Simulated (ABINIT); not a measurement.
# RbH (Fm-3m): a self-consistent loop beyond G0W0, cycle by cycle, part 2 of 4

Wanted: G0W0 and self-consistent gaps of RbH (Fm-3m), with the cost of the cycles.

ABINIT 10.8.3; LDA and many-body steps on it, plane waves. Known limits of the many-body steps: not at the basis limit; no spin-orbit coupling.

So far. Step 4 (G0W0): The gap on the mesh goes from 2.54 eV to 4.94 eV, a correction of +2.40 eV. Step 5 (QSGW, cycle 1): Against G0W0 in ABINIT (4×4×4 mesh, 36 bands, screening to 87.1 eV, Godby-Needs plasmon pole), the gap moves by +0.620 eV.

The database entry behind the starting cell differs from later determinations by our own check (0.1 to 0.3 % short, probably kX units), so it need not match the best structure at ambient conditions.

## 6. Screening, 4×4×4 mesh, 36 bands, screening to 87.1 eV

This step: RPA screening on LDA, plane waves, norm-conserving pseudopotentials.

The input, run.abi:

```
acell 3*1.0 Angstrom
rprim 
  -0.000000000000 3.018500000000 3.018500000000
  3.018500000000 -0.000000000000 3.018500000000
  3.018500000000 3.018500000000 0.000000000000
ntypat 2
znucl 37 1
natom 2
typat 1 2
xred 
  0.000000000000 0.000000000000 0.000000000000
  0.500000000000 0.500000000000 0.500000000000
pp_dirpath "pseudos"
pseudos "Rb.upf, H.upf"
ecut 31
ngkpt 4 4 4
nshiftk 1
shiftk 0 0 0
kptopt 1
chksymbreak 0
istwfk *1
occopt 1
irdwfk 1
optdriver 3
nband 36
ecuteps 3.2
inclvkb 2
awtr 1
symchi 1
gwcalctyp 28
mbpt_sciss 3.099 eV
nqptdm 1
qptdm 
  0 0 0
indata_prefix "in"
outdata_prefix "out"
tmpdata_prefix "tmp"
```

Launch:

```
$ OMP_NUM_THREADS=1 mpirun -n 4 abinit run.abi > log
```

The program printed:

```text
.Version 10.8.3 of ABINIT. v10.8.2 released Aug 2026.

 Symmetries : space group Fm -3 m (#225); Bravais cF (face-center cubic)
[... echo of the input left out ...]
== DATASET  1 ==================================================================
-   mpi_nproc: 4, omp_nthreads: 1 (-1 if OMP is not activated)

--- !DatasetInfo
iteration_state: {dtset: 1, }
dimensions: {natom: 2, nkpt: 8, mband: 36, nsppol: 1, nspinor: 1, nspden: 1, mpw: 3119, }
cutoff_energies: {ecut:  31.0, pawecutdg:  -1.0, }
electrons: {nelect:   1.00000000E+01, charge:   0.00000000E+00, occopt:   1.00000000E+00, tsmear:   1.00000000E-02, }

 SCREENING: Calculation of the susceptibility and dielectric matrices

 Based on a program developped by R.W. Godby, V. Olevano, G. Onida, and L. Reining.
 Incorporated in ABINIT by V. Olevano, G.-M. Rignanese, and M. Torrent.
.Using double precision arithmetic ; gwpc =  8

[... cell and pseudopotentials left out ...]
--------------------------------------------------------------------------------

 ==== K-mesh for the wavefunctions ====
 Number of points in the irreducible wedge :     8
[... list of points left out ...]
 Together with 48 symmetry operations and time-reversal symmetry
 yields    64 points in the full Brillouin Zone.

 ==== Q-mesh for the screening function ====
 Number of points in the irreducible wedge :     8
[... list of points left out ...]
 Together with 48 symmetry operations and time-reversal symmetry
 yields    64 points in the full Brillouin Zone.

 setmesh: FFT mesh size selected  =    27x   27x   27
          total number of points  =        19683

 vcoul_init : cutoff-mode = AUXILIARY_FUNCTION
 q-points for optical limit:   1
     1)      0.000010    0.000020    0.000030

 Dielectric matrix will be calculated only for some
 selected q points provided by the user through the input variables
 nqptdm and qptdm

- screening: taking advantage of time-reversal symmetry
- Maximum band index for partially occupied states nbvw = 5
- Remaining bands to be divided among processors   nbcw = 31
- Number of bands treated by each node ~7

 rdqps: reading QP wavefunctions of the previous step
        looking for file in_QPS
 file not found, 1st iteration initialized with KS eigenelements

 screening : performing a first self-consistency
 update of the energies in W by a scissor operator
 applying a scissor operator of [eV] :   3.099

 Number of electrons calculated from density =   10.0000; Expected =   10.0000
 average of density, n =  0.026940
 r_s =    2.0694
 omega_plasma =   15.8327 [eV]

 calculating chi0 at frequencies [eV] :
  1    0.000000E+00    0.000000E+00
  2    0.000000E+00    1.583272E+01

--------------------------------------------------------------------------------
  q-point number  1        q = ( 0.000000, 0.000000, 0.000000) [r.l.u.]
--------------------------------------------------------------------------------
[... chi0 elements left out ...]
 For q-point:  0.000010 0.000020 0.000030
  dielectric constant =   2.2639
  dielectric constant without local fields =   2.5051

  Average fulfillment of the sum rule on Im[epsilon] for q-point    1 :     71.91  [%]
[... wings left out ...]
== END DATASET(S) ==============================================================
================================================================================

 -outvars: echo values of variables after computation  --------
           etotal      0.0000000000E+00
            nband          36
             nkpt           8
          spgroup         225
 [... the other variables as echoed above ...]

 Calculation completed.
```

The job ended after 2.2 s (4 MPI ranks of Intel Xeon Platinum 8488C (Sapphire Rapids), shared host; peak memory 0.13 GiB).

This step gave:

| Quantity | Value |
| --- | --- |
| ε∞ with local fields, on this mesh, along the program's q direction | 2.264 |
| the same without local fields | 2.505 |
| plasma frequency | 15.83 eV |
| plane waves in the screening matrix | 113 |

This screening uses the functional's bands under a rigid shift, the mean opening of the cycle before.

## 7. Screening, 4×4×4 mesh, 36 bands, screening to 87.1 eV

This step: RPA screening on LDA from quasiparticle energies and orbitals, plane waves, norm-conserving pseudopotentials.

Changes to run.abi since step 6:

```diff
@@ -29,7 +29,13 @@
 symchi 1
+irdqps 1
 gwcalctyp 28
-mbpt_sciss 3.099 eV
-nqptdm 1
+nqptdm 7
 qptdm 
-  0 0 0
+  0.2500000000 0.0000000000 0.0000000000
+  0.5000000000 0.0000000000 0.0000000000
+  0.2500000000 0.2500000000 0.0000000000
+  0.5000000000 0.2500000000 0.0000000000
+  -0.2500000000 0.2500000000 0.0000000000
+  0.5000000000 0.5000000000 0.0000000000
+  -0.2500000000 0.5000000000 0.2500000000
 indata_prefix "in"
```

The input, mrgscr.stdin:

```
2
merged
q0_SCR
out_SCR
1
```

Launch:

```
$ OMP_NUM_THREADS=1 mpirun -n 4 abinit run.abi > log; mrgscr < mrgscr.stdin
```

The program printed:

```text
.Version 10.8.3 of ABINIT. v10.8.2 released Aug 2026.

 Symmetries : space group Fm -3 m (#225); Bravais cF (face-center cubic)
[... echo of the input left out ...]
== DATASET  1 ==================================================================
-   mpi_nproc: 4, omp_nthreads: 1 (-1 if OMP is not activated)

--- !DatasetInfo
iteration_state: {dtset: 1, }
dimensions: {natom: 2, nkpt: 8, mband: 36, nsppol: 1, nspinor: 1, nspden: 1, mpw: 3119, }
cutoff_energies: {ecut:  31.0, pawecutdg:  -1.0, }
[...]
q-point number  1        q = ( 0.250000, 0.000000, 0.000000) [r.l.u.]
--------------------------------------------------------------------------------
[... chi0 elements left out ...]
  Average fulfillment of the sum rule on Im[epsilon] for q-point    2 :    102.61  [%]

--------------------------------------------------------------------------------
  q-point number  2        q = ( 0.500000, 0.000000, 0.000000) [r.l.u.]
--------------------------------------------------------------------------------
[... chi0 elements left out ...]
  Average fulfillment of the sum rule on Im[epsilon] for q-point    3 :     89.81  [%]

 [... 5 further q-points ...]
```

The job ended after 4 s (4 MPI ranks; peak memory 0.47 GiB).

This step gave:

| Item | Value |
| --- | --- |
| plasma frequency | 15.83 eV |
| plane waves in the screening matrix | 113 |

This screening reads the quasiparticle levels of the cycle before.

## 8. QSGW, cycle 2

The corrected levels of the last cycle go back in.

This step: QSGW on LDA, plane waves, norm-conserving pseudopotentials.

Changes to run.abi since step 7:

```diff
@@ -23,12 +23,10 @@
 irdwfk 1
-optdriver 3
+optdriver 4
 nband 36
-ecuteps 3.2
-inclvkb 2
-awtr 1
-symchi 1
-irdqps 1
 gwcalctyp 28
-nqptdm 7
-qptdm 
+ecutsigx 31
+symsigma 0
+nkptgw 8
+kptgw 
+  0.0000000000 0.0000000000 0.0000000000
   0.2500000000 0.0000000000 0.0000000000
@@ -40,2 +38,16 @@
   -0.2500000000 0.5000000000 0.2500000000
+bdgw 
+  1 11
+  1 11
+  1 11
+  1 11
+  1 11
+  1 11
+  1 11
+  1 11
+ecuteps 3.2
+irdscr 1
+ppmodel 1
+irdqps 1
+rhoqpmix 0.3
 indata_prefix "in"
```

Launch:

```
$ OMP_NUM_THREADS=1 mpirun -n 4 abinit run.abi > log
```

The program printed:

```text
.Version 10.8.3 of ABINIT. v10.8.2 released Aug 2026.

 Symmetries : space group Fm -3 m (#225); Bravais cF (face-center cubic)
[... echo of the input left out ...]
== DATASET  1 ==================================================================
-   mpi_nproc: 4, omp_nthreads: 1 (-1 if OMP is not activated)

--- !DatasetInfo
iteration_state: {dtset: 1, }
dimensions: {natom: 2, nkpt: 8, mband: 36, nsppol: 1, nspinor: 1, nspden: 1, mpw: 3119, }
cutoff_energies: {ecut:  31.0, pawecutdg:  -1.0, }
[...]
.  kptgw no:  3; Maximum DeltaE = (  -7.918   0.105) for band index:  1
[...]
.  kptgw no:  7; Maximum DeltaE = (  -4.379   0.182) for band index:  1
.  kptgw no:  8; Maximum DeltaE = (  -0.444  -0.000) for band index:  4

== END DATASET(S) ==============================================================
================================================================================

 -outvars: echo values of variables after computation  --------
           etotal      0.0000000000E+00
            nband          36
             nkpt           8
          spgroup         225
 [... the other variables as echoed above ...]

 Calculation completed.
```

It took 34 s on 4 MPI ranks; peak memory 1.1 GiB; 2.2 min of CPU time.

Numbers from this step:

```
quasiparticle gap on the mesh                         : 6.28 eV
gap of the density functional on the mesh             : 2.536 eV
k of the valence top                                  : 0.5, 0, 0
k of the conduction bottom                            : 0.5, 0, 0
least direct quasiparticle gap on the computed points : 6.28 eV
```

Against the cycle before, the gap moves by +0.721 eV.

## 9. Screening, 4×4×4 mesh, 36 bands, screening to 87.1 eV

This step: RPA screening on LDA, plane waves, norm-conserving pseudopotentials.

The input, run.abi:

```
acell 3*1.0 Angstrom
rprim 
  -0.000000000000 3.018500000000 3.018500000000
  3.018500000000 -0.000000000000 3.018500000000
  3.018500000000 3.018500000000 0.000000000000
ntypat 2
znucl 37 1
natom 2
typat 1 2
xred 
  0.000000000000 0.000000000000 0.000000000000
  0.500000000000 0.500000000000 0.500000000000
pp_dirpath "pseudos"
pseudos "Rb.upf, H.upf"
ecut 31
ngkpt 4 4 4
nshiftk 1
shiftk 0 0 0
kptopt 1
chksymbreak 0
istwfk *1
occopt 1
irdwfk 1
optdriver 3
nband 36
ecuteps 3.2
inclvkb 2
awtr 1
symchi 1
gwcalctyp 28
mbpt_sciss 3.853 eV
nqptdm 1
qptdm 
  0 0 0
indata_prefix "in"
outdata_prefix "out"
tmpdata_prefix "tmp"
```

The program printed:

```text
.Version 10.8.3 of ABINIT. v10.8.2 released Aug 2026.

 Symmetries : space group Fm -3 m (#225); Bravais cF (face-center cubic)
[... echo of the input left out ...]
== DATASET  1 ==================================================================
-   mpi_nproc: 4, omp_nthreads: 1 (-1 if OMP is not activated)

--- !DatasetInfo
iteration_state: {dtset: 1, }
dimensions: {natom: 2, nkpt: 8, mband: 36, nsppol: 1, nspinor: 1, nspden: 1, mpw: 3119, }
cutoff_energies: {ecut:  31.0, pawecutdg:  -1.0, }
[...]
[... chi0 elements left out ...]
 For q-point:  0.000010 0.000020 0.000030
  dielectric constant =   2.1784
  dielectric constant without local fields =   2.3975

  Average fulfillment of the sum rule on Im[epsilon] for q-point    1 :     73.86  [%]
[... wings left out ...]
== END DATASET(S) ==============================================================
================================================================================

 -outvars: echo values of variables after computation  --------
           etotal      0.0000000000E+00
            nband          36
             nkpt           8
          spgroup         225
 [... the other variables as echoed above ...]

 Calculation completed.
```

The job ended after 2.2 s (4 MPI ranks; peak memory 0.13 GiB).

This step gave:

- ε∞ with local fields, on this mesh, along the program's q direction: 2.178
- the same without local fields: 2.397
- plasma frequency: 15.83 eV
- plane waves in the screening matrix: 113

This screening uses the functional's bands under a rigid shift, the mean opening of the cycle before.

## 10. Screening, 4×4×4 mesh, 36 bands, screening to 87.1 eV

This step: RPA screening on LDA from quasiparticle energies and orbitals, plane waves, norm-conserving pseudopotentials.

Changes to run.abi since step 9:

```diff
@@ -29,7 +29,13 @@
 symchi 1
+irdqps 1
 gwcalctyp 28
-mbpt_sciss 3.853 eV
-nqptdm 1
+nqptdm 7
 qptdm 
-  0 0 0
+  0.2500000000 0.0000000000 0.0000000000
+  0.5000000000 0.0000000000 0.0000000000
+  0.2500000000 0.2500000000 0.0000000000
+  0.5000000000 0.2500000000 0.0000000000
+  -0.2500000000 0.2500000000 0.0000000000
+  0.5000000000 0.5000000000 0.0000000000
+  -0.2500000000 0.5000000000 0.2500000000
 indata_prefix "in"
```

mrgscr.stdin is that of step 7.

Launch:

```
$ OMP_NUM_THREADS=1 mpirun -n 4 abinit run.abi > log; mrgscr < mrgscr.stdin
```

The program printed:

```text
.Version 10.8.3 of ABINIT. v10.8.2 released Aug 2026.

 Symmetries : space group Fm -3 m (#225); Bravais cF (face-center cubic)
[... echo of the input left out ...]
== DATASET  1 ==================================================================
-   mpi_nproc: 4, omp_nthreads: 1 (-1 if OMP is not activated)

--- !DatasetInfo
iteration_state: {dtset: 1, }
dimensions: {natom: 2, nkpt: 8, mband: 36, nsppol: 1, nspinor: 1, nspden: 1, mpw: 3119, }
cutoff_energies: {ecut:  31.0, pawecutdg:  -1.0, }
[...]
q-point number  1        q = ( 0.250000, 0.000000, 0.000000) [r.l.u.]
--------------------------------------------------------------------------------
[... chi0 elements left out ...]
  Average fulfillment of the sum rule on Im[epsilon] for q-point    2 :    104.80  [%]

--------------------------------------------------------------------------------
  q-point number  2        q = ( 0.500000, 0.000000, 0.000000) [r.l.u.]
--------------------------------------------------------------------------------
[... chi0 elements left out ...]
  Average fulfillment of the sum rule on Im[epsilon] for q-point    3 :     92.03  [%]

 [... 5 further q-points ...]
```

Run time: 4.1 s. Hardware: 4 MPI ranks; peak memory 0.47 GiB; 16 s of CPU time.

This step gave:

```yaml
plasma_frequency: 15.83 eV
plane_waves_in_the_screening_matrix: 113
```

This screening reads the quasiparticle levels of the cycle before.

## 11. QSGW, cycle 3

This step: QSGW on LDA, plane waves, norm-conserving pseudopotentials.

Changes to run.abi since step 10:

```diff
@@ -23,12 +23,10 @@
 irdwfk 1
-optdriver 3
+optdriver 4
 nband 36
-ecuteps 3.2
-inclvkb 2
-awtr 1
-symchi 1
-irdqps 1
 gwcalctyp 28
-nqptdm 7
-qptdm 
+ecutsigx 31
+symsigma 0
+nkptgw 8
+kptgw 
+  0.0000000000 0.0000000000 0.0000000000
   0.2500000000 0.0000000000 0.0000000000
@@ -40,2 +38,16 @@
   -0.2500000000 0.5000000000 0.2500000000
+bdgw 
+  1 11
+  1 11
+  1 11
+  1 11
+  1 11
+  1 11
+  1 11
+  1 11
+ecuteps 3.2
+irdscr 1
+ppmodel 1
+irdqps 1
+rhoqpmix 0.3
 indata_prefix "in"
```

Launch:

```
$ OMP_NUM_THREADS=1 mpirun -n 4 abinit run.abi > log
```

The program printed:

```text
.Version 10.8.3 of ABINIT. v10.8.2 released Aug 2026.

 Symmetries : space group Fm -3 m (#225); Bravais cF (face-center cubic)
[... echo of the input left out ...]
== DATASET  1 ==================================================================
-   mpi_nproc: 4, omp_nthreads: 1 (-1 if OMP is not activated)

--- !DatasetInfo
iteration_state: {dtset: 1, }
dimensions: {natom: 2, nkpt: 8, mband: 36, nsppol: 1, nspinor: 1, nspden: 1, mpw: 3119, }
cutoff_energies: {ecut:  31.0, pawecutdg:  -1.0, }
[...]
.  kptgw no:  3; Maximum DeltaE = (   3.097   0.129) for band index:  1
[...]
.  kptgw no:  7; Maximum DeltaE = (   1.717   0.026) for band index:  1
.  kptgw no:  8; Maximum DeltaE = (  -1.237   0.057) for band index:  1

== END DATASET(S) ==============================================================
================================================================================

 -outvars: echo values of variables after computation  --------
           etotal      0.0000000000E+00
            nband          36
             nkpt           8
          spgroup         225
 [... the other variables as echoed above ...]

 Calculation completed.
```

Wall time 34 s (4 MPI ranks); peak memory 1.1 GiB.

This step gave:

```
quasiparticle gap on the mesh                         : 6.452 eV
gap of the density functional on the mesh             : 2.536 eV
k of the valence top                                  : 0.5, 0, 0
k of the conduction bottom                            : 0.5, 0, 0
least direct quasiparticle gap on the computed points : 6.452 eV
```

Against the cycle before, the gap moves by +0.172 eV.

## 12. Screening, 4×4×4 mesh, 36 bands, screening to 87.1 eV

This step: RPA screening on LDA, plane waves, norm-conserving pseudopotentials.

The input, run.abi:

```
acell 3*1.0 Angstrom
rprim 
  -0.000000000000 3.018500000000 3.018500000000
  3.018500000000 -0.000000000000 3.018500000000
  3.018500000000 3.018500000000 0.000000000000
ntypat 2
znucl 37 1
natom 2
typat 1 2
xred 
  0.000000000000 0.000000000000 0.000000000000
  0.500000000000 0.500000000000 0.500000000000
pp_dirpath "pseudos"
pseudos "Rb.upf, H.upf"
ecut 31
ngkpt 4 4 4
nshiftk 1
shiftk 0 0 0
kptopt 1
chksymbreak 0
istwfk *1
occopt 1
irdwfk 1
optdriver 3
nband 36
ecuteps 3.2
inclvkb 2
awtr 1
symchi 1
gwcalctyp 28
mbpt_sciss 4.042 eV
nqptdm 1
qptdm 
  0 0 0
indata_prefix "in"
outdata_prefix "out"
tmpdata_prefix "tmp"
```

The program printed:

```text
.Version 10.8.3 of ABINIT. v10.8.2 released Aug 2026.

 Symmetries : space group Fm -3 m (#225); Bravais cF (face-center cubic)
[... echo of the input left out ...]
== DATASET  1 ==================================================================
-   mpi_nproc: 4, omp_nthreads: 1 (-1 if OMP is not activated)

--- !DatasetInfo
iteration_state: {dtset: 1, }
dimensions: {natom: 2, nkpt: 8, mband: 36, nsppol: 1, nspinor: 1, nspden: 1, mpw: 3119, }
cutoff_energies: {ecut:  31.0, pawecutdg:  -1.0, }
[...]
[... chi0 elements left out ...]
 For q-point:  0.000010 0.000020 0.000030
  dielectric constant =   2.1591
  dielectric constant without local fields =   2.3732

  Average fulfillment of the sum rule on Im[epsilon] for q-point    1 :     74.35  [%]
[... wings left out ...]
== END DATASET(S) ==============================================================
================================================================================

 -outvars: echo values of variables after computation  --------
           etotal      0.0000000000E+00
            nband          36
             nkpt           8
          spgroup         225
 [... the other variables as echoed above ...]

 Calculation completed.
```

The job ended after 2.2 s (4 MPI ranks; peak memory 0.13 GiB; 8.2 s of CPU time).

This step gave:

- ε∞ with local fields, on this mesh, along the program's q direction: 2.159
- the same without local fields: 2.373
- plasma frequency: 15.83 eV
- plane waves in the screening matrix: 113

This screening uses the functional's bands under a rigid shift, the mean opening of the cycle before.

## 13. Screening, 4×4×4 mesh, 36 bands, screening to 87.1 eV

This step: RPA screening on LDA from quasiparticle energies and orbitals, plane waves, norm-conserving pseudopotentials.

Changes to run.abi since step 12:

```diff
@@ -29,7 +29,13 @@
 symchi 1
+irdqps 1
 gwcalctyp 28
-mbpt_sciss 4.042 eV
-nqptdm 1
+nqptdm 7
 qptdm 
-  0 0 0
+  0.2500000000 0.0000000000 0.0000000000
+  0.5000000000 0.0000000000 0.0000000000
+  0.2500000000 0.2500000000 0.0000000000
+  0.5000000000 0.2500000000 0.0000000000
+  -0.2500000000 0.2500000000 0.0000000000
+  0.5000000000 0.5000000000 0.0000000000
+  -0.2500000000 0.5000000000 0.2500000000
 indata_prefix "in"
```

mrgscr.stdin is that of step 10.

Launch:

```
$ OMP_NUM_THREADS=1 mpirun -n 4 abinit run.abi > log; mrgscr < mrgscr.stdin
```

The program printed:

```text
.Version 10.8.3 of ABINIT. v10.8.2 released Aug 2026.

 Symmetries : space group Fm -3 m (#225); Bravais cF (face-center cubic)
[... echo of the input left out ...]
== DATASET  1 ==================================================================
-   mpi_nproc: 4, omp_nthreads: 1 (-1 if OMP is not activated)

--- !DatasetInfo
iteration_state: {dtset: 1, }
dimensions: {natom: 2, nkpt: 8, mband: 36, nsppol: 1, nspinor: 1, nspden: 1, mpw: 3119, }
cutoff_energies: {ecut:  31.0, pawecutdg:  -1.0, }
[...]
q-point number  1        q = ( 0.250000, 0.000000, 0.000000) [r.l.u.]
--------------------------------------------------------------------------------
[... chi0 elements left out ...]
  Average fulfillment of the sum rule on Im[epsilon] for q-point    2 :    105.51  [%]

--------------------------------------------------------------------------------
  q-point number  2        q = ( 0.500000, 0.000000, 0.000000) [r.l.u.]
--------------------------------------------------------------------------------
[... chi0 elements left out ...]
  Average fulfillment of the sum rule on Im[epsilon] for q-point    3 :     92.47  [%]

 [... 5 further q-points ...]
```

Elapsed: 4.2 s, on 4 MPI ranks; peak memory 0.47 GiB.

Numbers from this step:

| Property | Result |
| --- | --- |
| plasma frequency | 15.83 eV |
| plane waves in the screening matrix | 113 |

This screening reads the quasiparticle levels of the cycle before.

(Continued in part 3 of 4.)

[Paths, hosts, dates, memory and timing lines, banners, echoed tables and standing remarks are left out of the program output.]

[Logs are printed without paths, hosts, clocks, repeated set-up lines and the standing remarks that a program may print on its own settings, such as how far it seeks lower states.]

[Runs of the session that timed out or met a known fault of the program may be left out.]

[Hosts, paths, dates, database ids (printed as entryN), source tags and the programs' standing remarks are cut or masked in the printed files.]

[G0W0 gaps are taken among the corrected bands and points alone; a level outside them can change the order at an edge.]

[Where the unnamed code stands beside ABINIT at settings called matched, ABINIT's density can come from a denser mesh and the files from another edition; pairs whose starting gaps differed by over 0.03 eV were left out, so agreement reads better than it is.]
